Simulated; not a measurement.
# The hydrogen on a lattice site H_O in K2MoO4 (C2/m) at charge +2, part 2 of 2

How does the lattice of K2MoO4 (C2/m) respond to H_O at charge +2, and which states lie at the filling edge? The model is a cell of 56 host atoms with 1 O taken out and 1 H put in.

Plane-wave PAW DFT, PBEsol; relaxation and single points of a defect supercell at fixed charge in a uniform background.

So far: The starting structure; Geometry, PBEsol.

## 2. Geometry, PBEsol (continued)

Level of this step: plane-wave PAW DFT, PBEsol; relaxation of all atoms of a defect supercell at fixed charge in a uniform background.

Step by step:

| step | energy less that of the first step (eV) | largest force component (eV/Å) |
| --- | --- | --- |
| 1 | 0.0000 | 4.4051 |
| 2 | -1.4869 | 1.0909 |
| 3 | -1.6400 | 0.2824 |
| 4 | -1.6766 | 0.1104 |
| 5 | -1.6841 | 0.0355 |
| 6 | -1.6858 | 0.0192 |
| 7 | -1.6868 | 0.0159 |
| 8 | -1.6873 | 0.0126 |
| 9 | -1.6875 | 0.0107 |

The atoms that moved most (Å, from the sites as typed, ahead of the random displacement, the mean shift of all atoms taken out):

| atom | dx | dy | dz | length |
| --- | --- | --- | --- | --- |
| K5 | -0.138 | -0.149 | 0.042 | 0.207 |
| O25 | 0.196 | -0.002 | 0.063 | 0.205 |
| K14 | 0.082 | 0.132 | -0.134 | 0.205 |
| O38 | -0.201 | -0.010 | 0.013 | 0.202 |
| K9 | 0.098 | -0.151 | 0.072 | 0.194 |
| O52 | -0.017 | -0.156 | -0.011 | 0.157 |
| K1 | -0.038 | -0.104 | -0.106 | 0.154 |
| O50 | 0.086 | -0.118 | 0.041 | 0.152 |

The largest force component ends at 0.0107 eV/Å, within the tolerance of 0.02 eV/Å. The energy fell by 1.69 eV, counted from the randomly displaced start.

Neighbours of H29 at the end:

| atom | distance (Å) |
| --- | --- |
| Mo23 | 1.740 |
| O55 | 2.746 |
| O43 | 2.803 |
| O36 | 2.811 |
| K9 | 2.924 |
| K1 | 2.999 |
| O25 | 3.021 |
| O38 | 3.086 |
| K14 | 3.096 |
| O33 | 3.123 |
| K5 | 3.126 |

## 3. Single point on the relaxed structure

Defect states can disperse in a cell of this size, so the energy is taken again at a 2×2×2 shifted mesh, on the relaxed structure. This run also reports how far each state near the gap is spread, and the spin density at the nuclei.

The sampling is now a 2×2×2 shifted mesh.

Contents of qp2_M1.point/input.yaml:

```yaml
crystal:
  checkpoint: "../qp2_M1.relax_smeared.run"
  host: checkpoint
total_charge: 2
basis:
  ecutwfc: 420
  xc_grid: 2
hamiltonian:
  xc: pbesol
kpoints:
  mp_grid: { grid: [2, 2, 2], shift: [0.5, 0.5, 0.5] }
magnetization:
  spin_polarized: true
  initial_magnetization: 1
  spin_locking: { lock_magnetization: hard }
scf:
  occupations: { method: fermi_dirac, width: 0.01 }
  max_iter: 60
output:
  forces: true
  eigenvalues: true
  charged_corrections:
    epsilon: [2.71, 2.75, 2.72]
    static_epsilon: [[6.43, 0.0, -0.24], [0.0, 13.84, 0.0], [-0.24, 0.0, 5.46]]
    defect_position: [0.346946, 0.727723, 0.414362]
  eigenstates: { localisation: true }
  populations: true
  efg: {}
checkpoint:
  read: "../qp2_M1.relax_smeared.run"
  write: "../qp2_M1.point.run"
  compress: false
  write_wavefunctions: false
  write_every: 100000
```

The run is started by

```
$ dft run input.yaml --threads 4 --pin off --max-ram 7536MiB --backend cpu --events-out ev --progress --plain --runs-dir out
```

Numbers of over 12 decimals in the logs are rounded to 6 here.

The program printed:

```text
[...]
crystal.checkpoint: the structure is that of <dir>, a `relax` run, at its step 9: its result, under pbesol at a charge of 2 e; 56 atoms read, 0 with a starting moment; crystal.structure_sha256 for this input is
Mo: output.efg is read without spin–orbit coupling, which moves field gradients at and beside such atoms by some per cent and up to a factor of two; PAW files take it under magnetization.noncollinear and magnetization.spin_orbit
[...]
Crystal: 56 atoms, lattice volume = 1005.578 Å³
Basis set: ecut = 420 eV, 19613 PW (Γ), exchange–correlation on 144×160×192 points (8 copies of the dense FFT grid, shifted against one another)
Bands: 277, of which v1, the nominal top of the filled ones, is band 221 counted from 1 (220 counted from 0)
Symmetry: 1 space group operations
[...]
k-points: 4 of 8 (time reversal used)
[...]
Stability of the state it starts from, as read at its close in the collinear treatment: not read negative (Ritz values of 1 − χ₀K, real part plus size of imaginary part, from 0.96 to 1.1, by its mixing steps under no symmetry); [...]
Starting moments: Σ|m| = 1 μB on 56 of 56 sites; this step starts from the density that it was given
[...]
iter 1 solved again at ethr=2.29e-6 eV; its pass at ethr=3.10e-3 eV (dr2=1.01e-2 eV) is discarded
SCF iter   1: F=—  HF=-80884.023022 eV  |F-HF|=—  |Δ(HF+E_count)|=         —  Δρ=8.76e-4 (↑4.49e-5 ↓8.76e-4)  dr2=9.13e-3  dr2_m=1.76e-3  M=1.000 μB ∫|m|=1.246 μB  β_m=0.30  ethr=2.29e-6  ⟨swp⟩=4.2  Hψ=13414  notcnv=0
[...]
spin=Collinear: Kerker preconditioning applied to the charge; magnetization (m = ρ↑ − ρ↓) channel mixes plain (no charge-response kernel on spin).
SCF iter   2: F=—  HF=-80884.022520 eV  |F-HF|=—  |Δ(HF+E_count)|=   5.02e-4  Δρ=4.67e-4 (↑1.94e-4 ↓4.67e-4)  dr2=2.03e-3  dr2_m=6.08e-4  M=1.000 μB ∫|m|=1.247 μB  β_m=0.33  ethr=2.07e-6  ⟨swp⟩=1.0  Hψ=2216  notcnv=0
[...]
SCF iter  19: F=-80884.022596 eV  HF=-80884.022596 eV  |F-HF|=3.54e-9  |Δ(HF+E_count)|=   1.94e-9  Δρ=2.85e-7 (↑2.56e-7 ↓2.85e-7)  dr2=6.88e-9  dr2_m=1.92e-10  M=1.000 μB ∫|m|=1.248 μB  ethr=5.73e-12  ⟨swp⟩=2.0  Hψ=3600  notcnv=0
SCF 1 converged in 19 iterations: F = -80884.022596 eV  dr2 = 6.88e-9
[...]
SCF converged after 19 iterations
[...]
Magnetization: 1.0000 μB (221.0000 up, 220.0000 down)
Absolute magnetization: 1.2486 μB (∫|ρ↑−ρ↓|, with the PAW one-centre terms)
[...]
Per-site moments (μB) at R_I (Å): [(-0.000111796, 1.081426), (-0.000189839, 1.111013), (-0.000121005, 1.117912), [... 53 left out ...]
Free energy (F): -80884.022596 eV
[...]
Internal energy: -80884.014583 eV  (E = F + TS)
E sigma→0 (E₀):  -80884.018589 eV
Entropy (-TS):   -0.008012 eV (-0.143 meV/atom)
Fermi energy:    3.364558 (↑ 4.931806, ↓ 3.364499) eV
[...]
--- Forces (eV/Å), atoms counted from 1 ---
  atom   1  K     -0.00104043     0.00099846    -0.00719032
  atom   2  K     -0.00496542     0.00882962    -0.00101219
  [... 2 atoms left out ...]
  atom   5  K     -0.00180908    -0.00165572     0.00450607
  [... 3 atoms left out ...]
  atom   9  K      0.00484247     0.00072946     0.00542038
  [... 13 atoms left out ...]
  atom  23  Mo     0.00352793    -0.00788517     0.01154252
  [... 1 atom left out ...]
  atom  25  O     -0.00055687    -0.02693997     0.01797479
  [... 3 atoms left out ...]
  atom  29  H     -0.00299510    -0.00347213    -0.00216224
  [... 3 atoms left out ...]
  atom  33  O      0.00323647     0.02066558    -0.01358103
  [... 2 atoms left out ...]
  atom  36  O     -0.00992487     0.00411328     0.00038781
  [... 6 atoms left out ...]
  atom  43  O      0.00293487     0.00707167    -0.01204873
  [... 11 atoms left out ...]
  atom  55  O      0.00678141     0.00446953    -0.00235586
  [... 1 atom left out ...]
  max |Σ_I F_I| component: 9.38e-6 eV/Å
--- PAW observables at the nuclei: V_zz in 10²¹ V/m², potentials from the cell's mean, atoms counted from 1 ---
  atom   1  K  V_zz =    -1.881353   η = 0.9780   by run symmetry: allowed
            electrostatic potential = -2065.139763 V   contact ρ = 34665.014249 e/Å³   contact ρ_s (e/Å³): all electrons -0.007796, valence -0.007766
  [... 6 lines on atoms farther from the defect left out ...]
  atom   5  K  V_zz =    -2.058583   η = 0.6825   by run symmetry: allowed
[...]
atom   9  K  V_zz =    +2.144105   η = 0.6652   by run symmetry: allowed
[...]
atom  23  Mo V_zz =    +6.613819   η = 0.4312   by run symmetry: allowed
[...]
atom  25  O  V_zz =    +0.664351   η = 0.0773   by run symmetry: allowed
[...]
atom  29  H  V_zz =    +0.902068   η = 0.0600   by run symmetry: allowed
[...]
atom  33  O  V_zz =    +0.836399   η = 0.2629   by run symmetry: allowed
[...]
atom  36  O  V_zz =    +5.776345   η = 0.4519   by run symmetry: allowed
[...]
atom  43  O  V_zz =    +5.528944   η = 0.3581   by run symmetry: allowed
[...]
atom  55  O  V_zz =    +5.906452   η = 0.3851   by run symmetry: allowed
[...]
--- Charged-cell corrections in eV (Makov–Payne, q = +2.000 e, ε = [2.710, 2.750, 2.720] of the electrons, [[6.430, 0.000, -0.240], [0.000, 13.840, 0.000], [-0.240, 0.000, 5.460]] with the ions) ---
[...]
F Makov-Payne    = n/a  (the rows are of the electrons' constant alone; dft place-levels tells what screens the charge)
[...]
--- Band table (eV; the first three rows and the last of 8) ---
[...]
[... further k-points left out ...]
--- Löwdin populations: 56 sites ---
  site symbol       q [e]    m [muB]
     0      K      8.1796    -0.0006
     1      K      8.1819    -0.0007
  [... 2 atoms left out ...]
     4      K      8.1885    -0.0005
  [... 3 atoms left out ...]
     8      K      8.1855    -0.0004
  [... 13 atoms left out ...]
    22     Mo     12.5847    -0.0005
  [... 1 atom left out ...]
    24      O      6.6966     0.0159
  [... 3 atoms left out ...]
    28      H      1.2044     0.0002
  [... 3 atoms left out ...]
    32      O      6.6973     0.0279
  [... 2 atoms left out ...]
    35      O      6.5674     0.0020
  [... 6 atoms left out ...]
    42      O      6.5672     0.0007
  [... 11 atoms left out ...]
    54      O      6.5641     0.0006
  [... 1 atom left out ...]
  spilling = 0.005636 (of n_electrons = 441.000000)
```

Wall time 4 min (4 threads of Arm Neoverse V2, shared host); peak memory 5.5 GiB; 15 min of CPU time.

Under PBEsol at a 2×2×2 shifted mesh the largest force component on this structure is 0.10 eV/Å, so it isn't at rest in these settings.

From eigenstates.tsv, first k-point; energies on the run's zero. The participation number counts the atoms that a state is spread over, of 56; bands count from 0.

| spin | band | energy (eV) | occupation | participation | largest share on | share |
| --- | --- | --- | --- | --- | --- | --- |
| down | 215 | 3.220 | 1.00 | 22.8 | O39 | 0.08 |
| down | 216 | 3.256 | 1.00 | 22.4 | O38 | 0.08 |
| down | 217 | 3.263 | 1.00 | 23.2 | O50 | 0.11 |
| down | 218 | 3.302 | 1.00 | 23.7 | O30 | 0.07 |
| down | 219 | 3.357 | 0.69 | 11.9 | O31 | 0.16 |
| down | 220 | 3.369 | 0.38 | 15.4 | O30 | 0.12 |
| down | 221 | 6.562 | 0.00 | 3.3 | Mo23 | 0.49 |
| down | 222 | 6.703 | 0.00 | 3.3 | Mo23 | 0.49 |
| down | 223 | 7.897 | 0.00 | 13.4 | Mo22 | 0.21 |
| down | 224 | 7.958 | 0.00 | 19.6 | Mo23 | 0.13 |
| down | 225 | 8.055 | 0.00 | 19.3 | Mo19 | 0.10 |
| up | 215 | 3.152 | 1.00 | 14.2 | O48 | 0.15 |
| up | 216 | 3.179 | 1.00 | 21.1 | O52 | 0.11 |
| up | 217 | 3.196 | 1.00 | 15.9 | O50 | 0.14 |
| up | 218 | 3.217 | 1.00 | 21.6 | O50 | 0.10 |
| up | 219 | 3.245 | 1.00 | 19.6 | O39 | 0.09 |
| up | 220 | 3.252 | 1.00 | 15.1 | O31 | 0.10 |
| up | 221 | 6.562 | 0.00 | 3.3 | Mo23 | 0.49 |
| up | 222 | 6.702 | 0.00 | 3.3 | Mo23 | 0.49 |
| up | 223 | 7.894 | 0.00 | 13.4 | Mo22 | 0.21 |
| up | 224 | 7.954 | 0.00 | 19.8 | Mo23 | 0.13 |
| up | 225 | 8.036 | 0.00 | 16.3 | Mo22 | 0.15 |

Löwdin populations of the atoms near the centre, and their excess over far atoms of the same element, which can also hold differences between inequivalent host sites (the log counts sites from 0):

| atom | distance from the centre (Å) | electrons | excess |
| --- | --- | --- | --- |
| H29 | 0.09 | 1.204 | - |
| Mo23 | 1.82 | 12.585 | 0.150 |
| O55 | 2.83 | 6.564 | -0.114 |
| O43 | 2.84 | 6.567 | -0.111 |
| O36 | 2.88 | 6.567 | -0.111 |
| K1 | 2.91 | 8.180 | -0.001 |
| K9 | 2.93 | 8.186 | 0.005 |
| O25 | 2.96 | 6.697 | 0.018 |

The largest moments in the atoms' spheres: O30 0.06, O31 0.05, O37 0.05, O51 0.05, O56 0.05, O27 0.04 μB.

Isotropic hyperfine couplings from the contact spin densities (Fermi contact term with core polarisation, no dipolar part), the largest:

| atom | isotope | distance from the centre (Å) | contact spin density (e/Å³) | A (MHz) |
| --- | --- | --- | --- | --- |
| Mo24 | 95Mo | 6.54 | -0.108 | 4.7 |
| Mo19 | 95Mo | 5.86 | -0.105 | 4.6 |
| Mo21 | 95Mo | 6.34 | -0.0887 | 3.8 |
| Mo17 | 95Mo | 4.99 | -0.0840 | 3.6 |
| Mo20 | 95Mo | 4.08 | -0.0661 | 2.9 |
| Mo22 | 95Mo | 4.64 | -0.0632 | 2.7 |
| Mo18 | 95Mo | 3.75 | -0.0544 | 2.4 |
| O30 | 17O | 6.83 | 0.0190 | -1.7 |
| O37 | 17O | 4.54 | 0.0157 | -1.4 |
| O31 | 17O | 6.81 | 0.0152 | -1.4 |

From the caveats of place-levels on the PBEsol run of this state at a 2×2×2 shifted mesh, each cut to its opening words:

- charge +2 (1 μB): it parts from the run at its places by a charge that spreads by about 2.6 Å along one vector (1.6 Å or more is wide), by its potential at epsilon [2.71, 2.75, [...]
- charge +2 (1 μB): a band-filling correction moves a carrier to the host's band edge, which changes its energy by -0.458 eV
- charge +2 (1 μB): its alignment with the host at atomic sites is doubtful: the mean over the far sites moves by +0.1057 eV from their farther parts to their nearer, more than [...]
- charge +2 (1 μB): its displacements don't fall off away from the defect: farther atoms stand 0.07 Å off the host's places

## 4. What came out

```json
{"charge": "+2", "total moment": "1.00 μB, locked in the input", "energy gained in the first finished relaxation of this state as set up": "1.69 eV, from the randomly displaced start", "largest displacement from the ideal sites": "0.21 Å", "neighbours of H29": "Mo 1.74, O 2.75, O 2.80, O 2.81, K 2.92, K 3.00, O 3.02 Å", "move of H29 off its site": "0.09 Å", "states at the filling edge": "filled in part", "largest moment in an atom's sphere": "0.06 μB on O30"}
```

In words: At charge +2 the cell relaxes by 1.69 eV from its start (a figure that depends in part on that start) in its first finished relaxation; after the last one (PBEsol) atoms stand up to 0.21 Å from the ideal sites. place-levels (PBEsol) holds charge +2 at 1 μB, and puts (+2/+1) at 0.00 eV (with band filling) above the valence top, with a gap of 4.33 eV. The energy fell by 1.688 eV from the randomly displaced start; against the sites as typed, K5 ends farthest off, by 0.21 Å, once the mean shift is taken out. Against a neutral run at the same places, place-levels reads the difference in charge as wide (2.60 Å where it is widest against the cell, wide from 1.62 Å); the carrier so read can be that of either run. Under PBEsol at a 2×2×2 shifted mesh, some levels at the filling edge are filled in part, under a smearing of 0.01 eV. Under PBEsol at a 2×2×2 shifted mesh, the place-levels run that reads this state adds a band-filling term of -0.46 eV, which it does where it finds carriers beyond a band edge of the host. Under PBEsol the spin or a carrier reads as spread out; as far as it is, those hyperfine couplings shrink as the cell grows and aren't those of a centre alone. Fixed occupations did not converge here, and a width of 0.01 eV did. Keep in mind: PBEsol makes the gap too small and tends to spread out bound carriers; force components of up to 0.10 eV/Å remain in a run at the final settings.

[Logs are printed without paths, hosts, clocks, repeated set-up lines and the standing remarks that a program may print on its own settings, such as how far it seeks lower states.]

[Hosts, paths, dates, database ids (printed as entryN), source tags and the programs' standing remarks are cut or masked in the printed files.]

[A defect's name tells the site on which it was built; relaxed atoms can leave that site.]

[For some hosts the program warned that the k-mesh of the response run may be too coarse for force constants and the static dielectric constant; such warnings are not shown here.]
